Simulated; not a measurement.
# P_N in GaN (P6_3mc), charge −1, part 2 of 2

One charge state (−1) of a substitutional impurity in GaN (P6_3mc), run in a cell of 72 host atoms with 1 N taken out and 1 P put in.

Plane-wave PAW DFT, r2SCAN; relaxation and single points of a defect supercell at fixed charge in a uniform background.

So far: Set-up; Relaxation, r2SCAN.

## (3) Single point on the relaxed structure

Level of this step: plane-wave PAW DFT, r2SCAN; single point of a charged defect supercell on the structure relaxed with r2SCAN; PAW set soft_1.

The relaxed structure is kept and the sampling changed to a 2×2×2 shifted mesh. This run also reports how far each state near the gap is spread, and the spin density at the nuclei.

The sampling is now a 2×2×2 shifted mesh.

qm1_M1.point/input.yaml reads:

```yaml
crystal:
  checkpoint: "../qm1_M1.relax.run"
  host: checkpoint
total_charge: -1
basis:
  ecutwfc: 500
  xc_grid: 2
hamiltonian:
  xc: r2scan
  pseudopotentials: { kind: paw, paw: { folder: soft_1 } }
kpoints:
  mp_grid: { grid: [2, 2, 2], shift: [0.5, 0.5, 0.5] }
magnetization:
  spin_polarized: true
  initial_magnetization: 1
  spin_locking: { lock_magnetization: hard }
scf:
  occupations: { method: fermi_dirac, width: 0.01 }
  max_iter: 60
output:
  forces: true
  eigenvalues: true
  charged_corrections:
    epsilon: [5.83, 5.83, 6.02]
    static_epsilon: [10.1, 10.1, 11.19]
    defect_position: [0.555556, 0.444444, 0.437947]
  eigenstates: { localisation: true }
  populations: true
  efg: {}
  band_densities: [{ bands: [v1, v1] }, { bands: [c1, c1] }]
  write_density: true
  write_potential: true
  volumetric_format: npy
checkpoint:
  read: "../qm1_M1.relax.run"
  write: "../qm1_M1.point.run"
  compress: false
  write_wavefunctions: false
  write_every: 100000
```

Command:

```
dft run input.yaml --threads 8 --pin off --max-ram 15073MiB --backend cpu --events-out ev --progress --plain --runs-dir out
```

Numbers of over 12 decimals in the logs are rounded to 6 here.

The log of the run:

```text
[...]
crystal.checkpoint: the structure is that of <dir>, a `relax` run, at its step 6: its result, under r2scan at a charge of -1 e; 72 atoms read, 0 with a starting moment; crystal.structure_sha256 for this input is
[...]
Crystal: 72 atoms, lattice volume = 818.845 Å³
Basis set: ecut = 500 eV, 20899 PW (Γ), exchange–correlation on 144×144×160 points (8 copies of the dense FFT grid, shifted against one another)
Bands: 397, of which v1, the nominal top of the filled ones, is band 325 counted from 1 (324 counted from 0)
Symmetry: 1 space group operations
[...]
k-points: 4 of 8 (time reversal used)
[...]
Stability of the state it starts from, as read at its close in the collinear treatment: not read, because the mixer in use, unlike msr1, does not test its closes by its own steps (another_mixer); its run was given moments
Starting moments: Σ|m| = 1 μB on 72 of 72 sites; this step starts from the density that it was given
[...]
SCF iter  10: F=-150708.699311 eV  HF=-150708.699311 eV  |F-HF|=5.88e-9  |Δ(HF+E_count)|=   3.38e-8  Δρ=1.25e-6 (↑1.24e-6 ↓1.25e-6)  dr2=2.30e-8  dr2_τ=1.97e-10  dr2_m=4.94e-10  M=1.000 μB ∫|m|=1.091 μB  ethr=1.11e-11  ⟨swp⟩=7.0  Hψ=14830  notcnv=0
SCF 1 converged in 10 iterations: F = -150708.699311 eV  dr2 = 2.30e-8
[...]
this state was not tested for a lower state beside it, because the mixer in use, unlike msr1, does not test its closes by its own steps (another_mixer; see scf.mixing.algorithm and scf.lower_state_search)
SCF converged after 10 iterations
Magnetization: 1.0000 μB (325.0000 up, 324.0000 down)
Absolute magnetization: 1.0463 μB (∫|ρ↑−ρ↓|, with the PAW one-centre terms)
[...]
Per-site moments (μB) at R_I (Å): [(0.00243018, 0.801819), (0.00260565, 0.801570), (0.012462, 0.789187), [... 69 left out ...]
Free energy (F): -150708.699311 eV
[...]
Internal energy: -150708.699311 eV  (E = F + TS)
E sigma→0 (E₀):  -150708.699311 eV
Fermi energy:    13.175791 (↑ 13.792965, ↓ 11.375857) eV
[...]
--- Forces (eV/Å), atoms counted from 1 ---
  atom   1  Ga    -0.01773076     0.01410222    -0.00461645
  atom   2  Ga     0.00912088    -0.00770593    -0.00496409
  atom   3  N     -0.00389842    -0.02780059     0.00722616
  [... 7 atoms left out ...]
  atom  11  N      0.00353800     0.03025035     0.01398168
  [... 14 atoms left out ...]
  atom  26  Ga     0.01778729     0.00626119     0.00767723
  atom  27  N      0.00213526    -0.00984168    -0.00809741
  [... 5 atoms left out ...]
  atom  33  Ga    -0.01407671     0.00860811    -0.00374634
  atom  34  Ga     0.02672621    -0.00820429    -0.00034043
  atom  35  P     -0.01044555    -0.00865536    -0.00442159
  [... 1 atom left out ...]
  atom  37  Ga    -0.00529941     0.01353887     0.02181853
  [... 20 atoms left out ...]
  atom  58  Ga    -0.01633767    -0.02350939    -0.00445308
  atom  59  N      0.00324675     0.00082923     0.00687823
  [... 13 atoms left out ...]
  max |Σ_I F_I| component: 8.21e-3 eV/Å
--- PAW observables at the nuclei: V_zz in 10²¹ V/m², potentials from the cell's mean, atoms counted from 1 ---
  [... 4 lines on atoms farther from the defect left out ...]
  atom   3  N  V_zz =    -1.650127   η = 0.4926   by run symmetry: allowed
            electrostatic potential = -518.210462 V   contact ρ = 1412.597231 e/Å³   contact ρ_s (e/Å³): all electrons +0.504524, valence +0.494538
  [... 14 lines on atoms farther from the defect left out ...]
  atom  11  N  V_zz =    -1.547216   η = 0.5204   by run symmetry: allowed
[...]
atom  26  Ga V_zz =    +0.527474   η = 0.3991   by run symmetry: allowed
[...]
atom  27  N  V_zz =    -1.555955   η = 0.5218   by run symmetry: allowed
[...]
atom  33  Ga V_zz =    +1.323724   η = 0.1694   by run symmetry: allowed
[...]
atom  34  Ga V_zz =    +0.487567   η = 0.3693   by run symmetry: allowed
[...]
atom  35  P  V_zz =    +0.727212   η = 0.2421   by run symmetry: allowed
[...]
atom  37  Ga V_zz =    +1.542232   η = 0.1383   by run symmetry: allowed
[...]
atom  58  Ga V_zz =    +0.454783   η = 0.2908   by run symmetry: allowed
[...]
atom  59  N  V_zz =    -1.571308   η = 0.5324   by run symmetry: allowed
[...]
F Makov-Payne    = n/a  (the rows are of the electrons' constant alone; dft place-levels tells what screens the charge)
[...]
--- Band table (eV; the first three rows and the last of 8) ---
[...]
[... further k-points left out ...]
--- Löwdin populations: 72 sites ---
  site symbol       q [e]    m [muB]
     0     Ga     12.1602     0.0117
     1     Ga     12.1559     0.0118
     2      N      5.8263     0.0146
  [... 7 atoms left out ...]
    10      N      5.8260     0.0149
  [... 14 atoms left out ...]
    25     Ga     12.3355     0.0150
    26      N      5.8261     0.0146
  [... 5 atoms left out ...]
    32     Ga     12.3244     0.0112
    33     Ga     12.3351     0.0142
    34      P      5.2267     0.0024
  [... 1 atom left out ...]
    36     Ga     12.1640     0.0182
  [... 20 atoms left out ...]
    57     Ga     12.3356     0.0153
    58      N      5.8261     0.0146
  [... 13 atoms left out ...]
  spilling = 0.001785 (of n_electrons = 649.000000)
--- Band densities, each state counted as filled ---
  window                                       electrons  max residual (eV)  cut levels
  bands: [v1, v1]                    1.000000 + 1.000000             4.6e-4           0
  bands: [c1, c1]                    1.000000 + 1.000000             3.4e-4           0
```

Wall time 4 min (8 threads of Arm Neoverse V1, shared host); peak memory 9.8 GiB.

The column dr2 measures how far the density is from self-consistency, as an energy; F and HF (Harris–Foulkes) agree once it is small.

Under r2SCAN at a 2×2×2 shifted mesh the largest force component on this structure is 0.03 eV/Å.

From eigenstates.tsv, first k-point; energies on the run's zero. The participation number counts the atoms that a state is spread over, of 72; bands count from 0.

```tsv
spin	band	energy (eV)	occupation	participation	largest share on	share
down	318	8.985	1.00	37.7	N44	0.04
down	319	9.116	1.00	43.2	N51	0.04
down	320	9.177	1.00	41.4	N55	0.05
down	321	9.312	1.00	16.9	P35	0.20
down	322	9.527	1.00	15.8	P35	0.19
down	323	9.654	1.00	12.6	P35	0.22
down	324	13.510	0.00	68.7	N19	0.02
down	325	14.247	0.00	56.3	Ga26	0.04
down	326	14.264	0.00	60.2	N16	0.03
down	327	14.425	0.00	63.6	P35	0.04
down	328	14.497	0.00	65.7	Ga5	0.03
up	319	9.089	1.00	43.1	N51	0.04
up	320	9.150	1.00	41.4	N55	0.05
up	321	9.289	1.00	16.6	P35	0.20
up	322	9.505	1.00	15.5	P35	0.20
up	323	9.632	1.00	12.4	P35	0.22
up	324	13.450	1.00	68.6	N19	0.02
up	325	14.185	0.00	55.3	Ga26	0.04
up	326	14.207	0.00	59.8	Ga34	0.03
up	327	14.387	0.00	63.7	P35	0.04
up	328	14.453	0.00	65.9	Ga5	0.03
up	329	14.587	0.00	63.8	N19	0.02
```

Valence electrons by atom (Löwdin), nearest atoms first, with the excess over far atoms of the same element, which can also hold differences between inequivalent host sites (the log counts sites from 0):

```tsv
atom	distance from the centre (Å)	electrons	excess
P35	0.03	5.227	-
Ga26	2.17	12.335	0.168
Ga34	2.18	12.335	0.167
Ga58	2.19	12.336	0.168
Ga33	2.23	12.324	0.157
Ga37	3.20	12.164	-0.004
N3	3.22	5.826	-0.004
N27	3.23	5.826	-0.004
```

The atoms' spheres hold 0.59 of the 1 μB, none over 0.02 μB.

Isotropic hyperfine couplings from the contact spin densities (Fermi contact term with core polarisation, no dipolar part), the largest:

```tsv
atom	isotope	distance from the centre (Å)	contact spin density (e/Å³)	A (MHz)
Ga37	69Ga	3.20	1.37	218.4
Ga17	69Ga	5.84	0.901	143.7
Ga2	69Ga	3.73	0.864	137.7
Ga66	69Ga	3.74	0.858	136.9
Ga50	69Ga	3.72	0.835	133.1
Ga65	69Ga	3.74	0.824	131.3
Ga1	69Ga	3.73	0.815	129.9
Ga57	69Ga	3.74	0.781	124.6
Ga41	69Ga	3.74	0.780	124.4
Ga9	69Ga	3.73	0.777	123.8
```

Spin density in the ac plane at fractional y = 0.444, through the centre, with atoms of Ga and N and P within 0.45 Å of it.

Ten even steps from '0' (-0.99 × 1e-2 e/Å³) to '9' (2.39 × 1e-2 e/Å³), each cell a mean:
```
233236643333236753333235653
233248753233249973233236863
233234532333235643233234543
333332323333333333333333323
333333333333333333333333333
333331123333331023333332123
222332232222332133322232233
232233332222333333222233333
222233333222233333222233333
333333333322233332223333333
333332333333222222233333223
233223332222233333222223332
222246643222333333322235753
222347753222333333322236763
222234432222233333222233433
333333333322233332223333333
333333333332233332233333333
323332123322332223223332123
222232233222232123222332233
232233332222333333222233332
222333332222333333322233333
333333333333333333333333333
333332223333333333333332223
333323332333323333333323332
```
Columns run along a (9.5 Å), rows up along c (10.4 Å). Atoms in or near the plane, at fractional coordinates: Ga at (0.22, 0.25), N at (0.22, 0.44), Ga at (0.22, 0.75), N at (0.22, 0.94), Ga at (0.56, 0.22), P at (0.56, 0.44), Ga at (0.56, 0.75), N at (0.56, 0.94), Ga at (0.89, 0.25), N at (0.89, 0.44), Ga at (0.89, 0.75), N at (0.89, 0.94).

Valence density in the ac plane at fractional y = 0.444, through the centre, with atoms of Ga and N and P within 0.45 Å of it. It is the smooth field of the valence electrons, not physical close to the nuclei.

Values in e/Å³, 13 rows by 16 columns, each cell a mean:
```
 0  0  1  3  2  0  0  1  2  3  1  0  0  2  3  1
 0  0  1  2  1  0  0  0  1  1  0  0  0  1  2  1
 0  0  1  9  3  0  0  0  4  5  0  0  0  2  9  1
 0  0  1 16  4  0  0  1 10 13  1  0  0  3 17  2
 0  0  0  0  0  0  0  0  0  0  0  0  0  0  0  0
 0  0  0  0  0  0  0  0  0  0  0  0  0  0  0  0
 0  0  1  2  1  0  0  1  1  1  1  0  0  1  2  1
 0  0  1  3  2  0  0  1  1  0  1  0  0  1  3  1
 0  0  0  1  1  0  0  0  1  1  0  0  0  1  1  0
 0  0  1 20  7  0  0  0  7  9  0  0  0  4 22  2
 0  0  0  2  1  0  0  0  7  8  1  0  0  1  3  1
 0  0  0  0  0  0  0  0  0  0  0  0  0  0  0  0
 0  0  0  1  0  0  0  0  0  0  0  0  0  0  1  0
```
Columns run along a (9.5 Å), rows up along c (10.4 Å). Atoms in or near the plane, at fractional coordinates: Ga at (0.22, 0.25), N at (0.22, 0.44), Ga at (0.22, 0.75), N at (0.22, 0.94), Ga at (0.56, 0.22), P at (0.56, 0.44), Ga at (0.56, 0.75), N at (0.56, 0.94), Ga at (0.89, 0.25), N at (0.89, 0.44), Ga at (0.89, 0.75), N at (0.89, 0.94).

Electrostatic potential energy in the ac plane at fractional y = 0.444, through the centre, with atoms of Ga and N and P within 0.45 Å of it. With pseudopotentials it is smooth inside the atoms' cores, unlike the true potential.

Ten even steps from '_' (-34 eV) to '@' (42 eV), each cell a mean:
```
++==++++==..__::++++==++++==..__::++++====++==..__::++
++++++++--____..++++++++++--____..++++++++++--____..==
********++--::==++********++::::--++********++--::--++
******++++====++++********++++==++++********++====++++
++**++++==**##++==++****++==****++==++****++==**##**==
++**++==**@@@@%%==++**++++**@@@@%%==++**++++++@@@@%%++
++++++++++%%@@##==++++++++++@@@@##==++++++++++%%@@##==
++**++++==++++==++++****++==++++==++++****++++==++==++
********++++++++**********++++++++++********++++++++**
**++**************************************************
++++++++********++++++++++**++++++**++++++++++******++
++====++++++++++++++++++++++----==++++++++++++++++++++
++==++++--____::++++++++++::______--++++++++==..__..++
++++++++--____..++****++++..______--++++**++==____..==
********++::::==********++--..__..==++******++--::--++
********++====++++********++======++********++====++++
++****++==**##++==++****++++======++******++==**##++==
++**++++**@@@@%%++++****++++%%%%**==++**++==**@@@@%%==
++++++++++%%@@##==++**++++**@@@@%%++++**++++++%%@@##==
++**++++==++++==++++**++++++##%%**==++**++++==++++==++
********++++++++********++++======++********++++++++**
**++++********************++++++++********************
++++++++**********++++++++**********++++++++********++
++====++++++++++++++====++++++++++++++====++++++++++++
```
Columns run along a (9.5 Å; values clipped at the 3rd and 97th percentile), rows up along c (10.4 Å). Atoms in or near the plane, at fractional coordinates: Ga at (0.22, 0.25), N at (0.22, 0.44), Ga at (0.22, 0.75), N at (0.22, 0.94), Ga at (0.56, 0.22), P at (0.56, 0.44), Ga at (0.56, 0.75), N at (0.56, 0.94), Ga at (0.89, 0.25), N at (0.89, 0.44), Ga at (0.89, 0.75), N at (0.89, 0.94).

From the caveats of place-levels on the r2SCAN run of this state at a 2×2×2 shifted mesh, each cut to its opening words:

- charge −1 (1 μB): it parts from the run at its places by a charge that spreads by about 4.1 Å along one vector (1.8 Å or more is wide), by its potential at epsilon [5.83, 5.83, [...]
- charge −1 (1 μB): a band-filling correction moves a carrier to the host's band edge, which changes its energy by -1.315 eV
- charge −1 (1 μB): its displacements don't fall off away from the defect: farther atoms stand 0.018 Å off the host's places
- charge −1 (1 μB): its moments are held at its close (magnetization.spin_locking), by a field of 0.275 eV a Bohr magneton, and its energy and levels are of the state that this [...]
- charge −1 (1 μB): flagged: stability check not made

## (4) Summary of results

```json
{"charge": "−1", "total moment": "1.00 μB, locked in the input", "energy gained in the first finished relaxation of this state as set up": "4.74 eV, from the randomly displaced start", "largest displacement from the ideal sites": "0.28 Å", "neighbours of P35": "Ga 2.19, Ga 2.19, Ga 2.19, Ga 2.21, Ga 3.22, N 3.23, N 3.23, N 3.23, N 3.23, N 3.23, N 3.23, N 3.25, N 3.25, N 3.25 Å", "move of P35 off its site": "0.02 Å", "states at the filling edge": "highest filled above lowest empty"}
```

What this shows: At charge −1 the cell relaxes by 4.74 eV from its start (a figure that depends in part on that start) in its first finished relaxation; after the last one (r2SCAN) atoms stand up to 0.28 Å from the ideal sites. place-levels (r2SCAN) holds charge −1 at 1 μB, and puts (0/−1) at 2.37 eV (with band filling) above the valence top, with a gap of 2.35 eV. The energy fell by 4.745 eV from the randomly displaced start; against the sites as typed, Ga33 ends farthest off, by 0.28 Å, once the mean shift is taken out. Against a neutral run at the same places, place-levels reads the difference in charge as wide (4.14 Å where it is widest against the cell, wide from 1.80 Å); the carrier so read can be that of either run. Under r2SCAN at a 2×2×2 shifted mesh, the highest filled level lies above the lowest empty one, over k-points or spin channels, under a smearing of 0.01 eV. Under r2SCAN at a 2×2×2 shifted mesh, the place-levels run that reads this state adds a band-filling term of -1.31 eV, which it does where it finds carriers beyond a band edge of the host. Under r2SCAN the spin or a carrier reads as spread out; as far as it is, those hyperfine couplings shrink as the cell grows and aren't those of a centre alone. Limits: r2SCAN makes the gap too small and tends to spread out bound carriers.

[Logs are printed without paths, hosts, clocks, repeated set-up lines and the standing remarks that a program may print on its own settings, such as how far it seeks lower states.]

[Hosts, paths, dates, database ids (printed as entryN), source tags and the programs' standing remarks are cut or masked in the printed files.]

[A defect's name tells the site on which it was built; relaxed atoms can leave that site.]

[For some hosts the program warned that the k-mesh of the response run may be too coarse for force constants and the static dielectric constant; such warnings are not shown here.]
